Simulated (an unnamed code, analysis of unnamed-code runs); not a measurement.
# A defect in a sheet: V_S in monolayer SnS, part 3 of 3

We look for the structure, spin, formation energy and gap states of neutral V_S in monolayer SnS. Model: a cell of 36 host atoms with 1 S taken out.

unnamed code; plane-wave PAW DFT, PBE; supercells relaxed in a periodic cell with vacuum, the primitive cell and the final single points with the Coulomb interaction cut along the normal.

So far, gap on the k-mesh (eV): step 4 (band edges against the vacuum level) 1.79.

### 6. Energies and states on the vacuum scale

Level of this step: plane-wave PAW DFT, PBE, Coulomb cut-off along the normal; single point of a defect in a monolayer on the structure relaxed with PBE (unnamed code).

Single points with the cut-off give energies without the images along the normal, and levels against the vacuum; the images in the plane remain.

The cell differs from the one that the last finished run ended in (c 17.000 → 33.000 Å).

q0.point.pbe/input.yaml

```yaml
crystal:
  lattice:
    - [12.9617324, 0.0, 0.0]
    - [0.0, 12.21947929, 0.0]
    - [0.0, 0.0, 33.0]
  atoms:
    - { symbol: Sn, position: [0.00457629, -0.00103784, 0.45425663] }
    - { symbol: Sn, position: [0.16024627, 0.16192071, 0.54097267] }
[... 14 atom lines left out ...]
    - { symbol: Sn, position: [0.35076708, 0.35766396, 0.46424617] }
    - { symbol: Sn, position: [0.48671321, 0.4989849, 0.54242179] }
[... 1 atom line left out ...]
    - { symbol: Sn, position: [0.35062902, 0.64055274, 0.46427557] }
[... 1 atom line left out ...]
    - { symbol: S, position: [0.63664951, 0.66110595, 0.53646842] }
[... 5 atom lines left out ...]
    - { symbol: Sn, position: [0.65992621, 0.33541228, 0.45862992] }
[... 3 atom lines left out ...]
    - { symbol: Sn, position: [0.66012024, 0.66260476, 0.45854187] }
[... 2 atom lines left out ...]
    - { symbol: S, position: [0.79881645, 0.82644307, 0.46068164] }
  periodic: [true, true, false]
basis:
  ecutwfc: 420
  xc_grid: 2
hamiltonian:
  xc: pbe
kpoints:
  mp_grid: { grid: [1, 1, 1] }
scf:
  occupations: { method: fixed }
  max_iter: 80
output:
  forces: true
  eigenvalues: true
  eigenstates: { localisation: true }
  populations: true
  band_densities: [{ bands: [v1, v1] }, { bands: [c1, c1] }]
  dos: { e_range: [-4, 4], de: 0.05, method: smearing }
  write_density: true
  write_potential: true
  volumetric_format: npy
checkpoint:
  write: "../q0.point.pbe.run"
  compress: false
  write_wavefunctions: false
  write_every: 100000
```

Run with:

```
dft run input.yaml --threads 4 --pin off --max-ram 15073MiB --backend cpu --events-out ev --progress --plain --runs-dir out
```

Numbers of over 12 decimals in the logs are rounded to 6 here.

What it wrote:

```text
[...]
Crystal: 35 atoms, lattice volume = 5226.725 Å³
Basis set: ecut = 420 eV, 102157 PW (Γ), exchange–correlation on 180×180×450 points (8 copies of the dense FFT grid, shifted against one another)
Bands: 213, of which v1, the nominal top of the filled ones, is band 177 counted from 1 (176 counted from 0)
Symmetry: 1 space group operations
[...]
k-points: 1
[...]
SCF iter   1: F=—  HF=-123784.086408 eV  |F-HF|=—  |Δ(HF+E_count)|=         —  Δρ=1.08e-3  dr2=1.33e-1  ethr=1.77e-3  ⟨swp⟩=8.0  Hψ=852  notcnv=0  defer=33
[...]
SCF iter  11: F=-123784.055645 eV  HF=-123784.055645 eV  |F-HF|=4.29e-8  |Δ(HF+E_count)|=   6.95e-8  Δρ=5.86e-7  dr2=2.56e-8  ethr=2.82e-11  ⟨swp⟩=32.0  Hψ=2454  notcnv=0
SCF 1 converged in 11 iterations: F = -123784.055645 eV  dr2 = 2.56e-8
[...]
SCF converged after 11 iterations
Free energy (F): -123784.055645 eV
[...]
Internal energy: -123784.055645 eV  (E = F + TS)
E sigma→0 (E₀):  -123784.055645 eV
Fermi energy:    -4.245020 eV
[...]
--- Forces (eV/Å), atoms counted from 1 ---
  atom   1  Sn     0.00304235     0.00033803    -0.00631743
  atom   2  Sn     0.00243797     0.00102152     0.00273937
  [... 4 atoms left out ...]
  atom   7  S      0.00335964     0.00099355    -0.00331739
  [... 3 atoms left out ...]
  atom  11  S      0.00134868     0.00084923    -0.00484316
  [... 5 atoms left out ...]
  atom  17  Sn     0.00024259    -0.00725143     0.00209251
  atom  18  Sn     0.00035668     0.00006443     0.00353022
  atom  19  S     -0.00183367     0.00219428     0.00631790
  atom  20  Sn    -0.00099138     0.00548582     0.00091490
  [... 1 atom left out ...]
  atom  22  S     -0.00070212    -0.00510679     0.00621098
  atom  23  S      0.00305797     0.00088359    -0.00015944
  [... 4 atoms left out ...]
  atom  28  Sn    -0.00104856     0.00626845    -0.00283710
  [... 3 atoms left out ...]
  atom  32  Sn    -0.00274749    -0.00616671    -0.00092915
  [... 3 atoms left out ...]
  max |Σ_I F_I| component: 1.62e-5 eV/Å
--- Band table (eV) ---
[...]
° read free of the cell's end (the report's vacuum.weakly_bound_levels)
--- Löwdin populations: 35 sites ---
  site symbol       q [e]
     0     Sn     13.5258
     1     Sn     13.5243
  [... 4 atoms left out ...]
     6      S      6.3761
  [... 3 atoms left out ...]
    10      S      6.3761
  [... 5 atoms left out ...]
    16     Sn     13.6580
    17     Sn     13.7950
    18      S      6.3898
    19     Sn     13.6567
  [... 1 atom left out ...]
    21      S      6.3898
    22      S      6.4077
  [... 4 atoms left out ...]
    27     Sn     13.5494
  [... 3 atoms left out ...]
    31     Sn     13.5495
  [... 3 atoms left out ...]
  spilling = 0.003602 (of n_electrons = 354.000000)
--- Band densities, each state counted as filled ---
  window                                       electrons  max residual (eV)  cut levels
  bands: [v1, v1]                               2.000000             2.2e-9           0
  bands: [c1, c1]                               2.000000             1.7e-4           0
```

Run time: 39 s. Hardware: 4 threads of Arm Neoverse V2, shared host; peak memory 3.9 GiB; 2.5 min of CPU time.

With the cut-off the largest force on the relaxed structure is 0.011 eV/Å, so the structure stays at rest.

States next to the filling edge at the first k-point, on the run's own zero (eigenstates.tsv). The participation number counts the atoms that a state is spread over, of 35; bands count from 0.

```csv
spin,band,energy (eV),occupation,participation,largest share on,share
both,171,-5.229,2.00,25.5,S23,0.06
both,172,-5.221,2.00,21.6,S3,0.10
both,173,-5.158,2.00,21.8,S26,0.07
both,174,-5.041,2.00,20.0,S34,0.09
both,175,-4.880,2.00,25.7,S3,0.06
both,176,-4.245,2.00,7.4,Sn18,0.30
both,177,-3.120,0.00,21.1,Sn20,0.10
both,178,-2.969,0.00,11.9,Sn20,0.19
both,179,-2.917,0.00,26.4,Sn1,0.09
both,180,-2.849,0.00,26.7,Sn1,0.07
both,181,-2.804,0.00,27.9,Sn2,0.05
```

Under PBE at the zone centre alone, the highest filled state is spread over 7 of 35 atoms, and the lowest empty one, 1.12 eV above it, is spread over 21 of 35 atoms.

Valence electrons by atom (Löwdin), nearest atoms first, with the excess over far atoms of the same element, which can also hold differences between inequivalent host sites (the log counts sites from 0):

```csv
atom,distance from the centre (Å),electrons,excess
Sn20,2.32,13.657,0.140
Sn17,2.34,13.658,0.141
Sn18,2.67,13.795,0.278
Sn32,3.15,13.549,0.033
Sn28,3.17,13.549,0.033
S22,3.81,6.390,-0.016
S19,3.83,6.390,-0.016
S11,3.94,6.376,-0.030
```

Smooth density of the highest filled band in the ca plane at fractional y = 0.500, through the centre, with atoms of Sn and S within 0.45 Å of it.

Ten even steps from '0' (0.00 Å⁻³) to '9' (0.10 Å⁻³), each cell a mean:
```
00000000000000000000000000000000000000000000
00000000000000000000000000000000000000000000
00000000000000000000000000000000000000000000
00000000000000000000000000000000000000000000
00000000000000000000000000000000000000000000
00000000000000000000000000000000000000000000
00000000000000000000000000000000000000000000
00000000000000000000000000000000000000000000
00000000000000000000000000000000000000000000
00000000000000000000000000000001100000000000
00000000000000000000000011110024421000000000
00000000000000000000001123311116952100000000
00000000000000000000001234422215963100000000
00000000000000000000001234320025642000000000
00000000000000000000001222210012210000000000
00000000000000000000000111100000000000000000
00000000000000000000000000000000000000000000
00000000000000000000000000000000000000000000
00000000000000000000001100000000000000000000
00000000000000000000022100000000000000000000
00000000000000000000000000000000000000000000
00000000000000000000001100000000000000000000
00000000000000000000000000000000000000000000
00000000000000000000000000000000000000000000
```
Columns run along c (16.0 Å, from fractional 0.22 to 0.70 of the cell), rows up along a (13.0 Å). Atoms in or near the plane, at fractional coordinates: Sn at (0.54, 0.16), S at (0.46, 0.14), Sn at (0.54, 0.49), Sn at (0.54, 0.83), S at (0.46, 0.81).

Smooth density of the lowest empty band in the ca plane at fractional y = 0.500, through the centre, with atoms of Sn and S within 0.45 Å of it.

Ten steps, logarithmic in the rise over the least value, from '0' (0.00 × 1e-2 Å⁻³) to '9' (4.01 × 1e-2 Å⁻³), each cell a mean:
```
00000000000000000001345555555544210000000000
00000000000000000000123344555543100000000000
00000000000000000000011112344321000000000000
00000000000000000001344552002320000000000000
00000000000000000001445764211322321000000000
00000000000000000000245654223344321000000000
00000000000000000000012321112232210000000000
00000000000000000000112211100000000000000000
00000000000000000112334333210000000000000000
00000000000000001233455554432000110000000000
00000000000000001234455556654101222100000000
00000000000000001123344456653332332100000000
00000000000000000000111224543343432100000000
00000000000000000012345432111002221000000000
00000000000000000235788876420000000000000000
00000000000000001357899997630011100000000000
00000000000000001356899987521344321000000000
00000000000000001235677654224676543100000000
00000000000000000112223443356777653210000000
00000000000000000000147886543445542100000000
00000000000000000000134675214642111000000000
00000000000000000002467533455543200000000000
00000000000000000013467665666665320000000000
00000000000000000012456666666654321000000000
```
Columns run along c (16.0 Å, from fractional 0.22 to 0.70 of the cell), rows up along a (13.0 Å). Atoms in or near the plane, at fractional coordinates: Sn at (0.54, 0.16), S at (0.46, 0.14), Sn at (0.54, 0.49), Sn at (0.54, 0.83), S at (0.46, 0.81).

Valence density in the ca plane at fractional y = 0.500, through the centre, with atoms of Sn and S within 0.45 Å of it. It is the smooth field of the valence electrons, not physical close to the nuclei.

Ten steps, logarithmic in the rise over the least value, from '0' (0 e/Å³) to '9' (11 e/Å³), each cell a mean:
```
00000000000000000000000000000000000000000000
00000000000000000000111110011211000000000000
00000000000000000001233321235653200000000000
00000000000000000012444443358986310000000000
00000000000000000013443443358985310000000000
00000000000000000012344432224543100000000000
00000000000000000001222211111111000000000000
00000000000000000000011100000000000000000000
00000000000000000000000000000000000000000000
00000000000000000000000000011111000000000000
00000000000000000000000000124543110000000000
00000000000000000000000001247986310000000000
00000000000000000000000011258996310000000000
00000000000000000000001111235654210000000000
00000000000000000000011111111221100000000000
00000000000000000000011110000000000000000000
00000000000000000000011100000000000000000000
00000000000000000000111110011111000000000000
00000000000000000001233321124553210000000000
00000000000000000012444443358996310000000000
00000000000000000013442443358996310000000000
00000000000000000012344432224553210000000000
00000000000000000001223221111111000000000000
00000000000000000000011100000000000000000000
```
Columns run along c (16.0 Å, from fractional 0.22 to 0.70 of the cell), rows up along a (13.0 Å). Atoms in or near the plane, at fractional coordinates: Sn at (0.54, 0.16), S at (0.46, 0.14), Sn at (0.54, 0.49), Sn at (0.54, 0.83), S at (0.46, 0.81).

Formation energy from total energies, with S (S12 rings, Pnnm; not the stable S8 form) as references:

```csv
total moment (μB),formation energy (eV)
0,2.01
```

At the limits that the elements set: 2.01 eV (S-rich) and 1.15 eV (Sn-rich); other compounds of these elements are not counted.

Levels in the gap that spread over about a quarter of the atoms at most (wider ones, and those within about 0.1 eV of an edge, are left out):

```csv
spin,occupation,above the perfect sheet's valence top (eV),atoms it spreads over
both,2.00,0.48,7.4
```

### 7. Summary of results

```json
{
 "valence top of the perfect sheet below vacuum": "4.73 eV",
 "gap of the perfect sheet (PBE), on this mesh alone": "1.79 eV",
 "largest displacement, common shift taken out": "0.44 Å",
 "atoms nearest to the centre": "Sn 2.32, Sn 2.34, Sn 2.67, Sn 3.15, Sn 3.17, S 3.81, S 3.83 Å",
 "formation energy, elements as references (PBE)": "2.01 eV",
 "moment of the lowest state among those obtained": "0 μB",
 "levels over 0.1 eV inside the gap, on about a quarter of the atoms or fewer": "1",
 "further levels over 0.1 eV inside the gap, spread wider": "1"
}
```

In words: Under PBE the neutral defect costs 2.01 eV against the perfect sheet and the elements' reference phases, without spin polarisation, the only state obtained. 1 localised Kohn–Sham level lies inside the gap, counting those on about a quarter of the atoms or fewer and clear of the band edges; the highest filled one is 0.48 eV above the valence top. 1 more level lies inside the gap, spread over more atoms. What this leaves open: the images lie 12.2 Å apart in the plane; semilocal functionals make the gap too small and spread bound carriers; Kohn–Sham levels are not transition levels, and excitons, strong in sheets, are left out; a free-standing sheet, no substrate.

[Logs are printed without paths, hosts, clocks, repeated set-up lines and the standing remarks that a program may print on its own settings, such as how far it seeks lower states.]

[Hosts, paths, dates, database ids (printed as entryN), source tags and the programs' standing remarks are cut or masked in the printed files.]

[Maps of the electrostatic potential energy from the unnamed code leave out the sawtooth potential of an applied field or a dipole correction, so their vacuum need not be flat.]
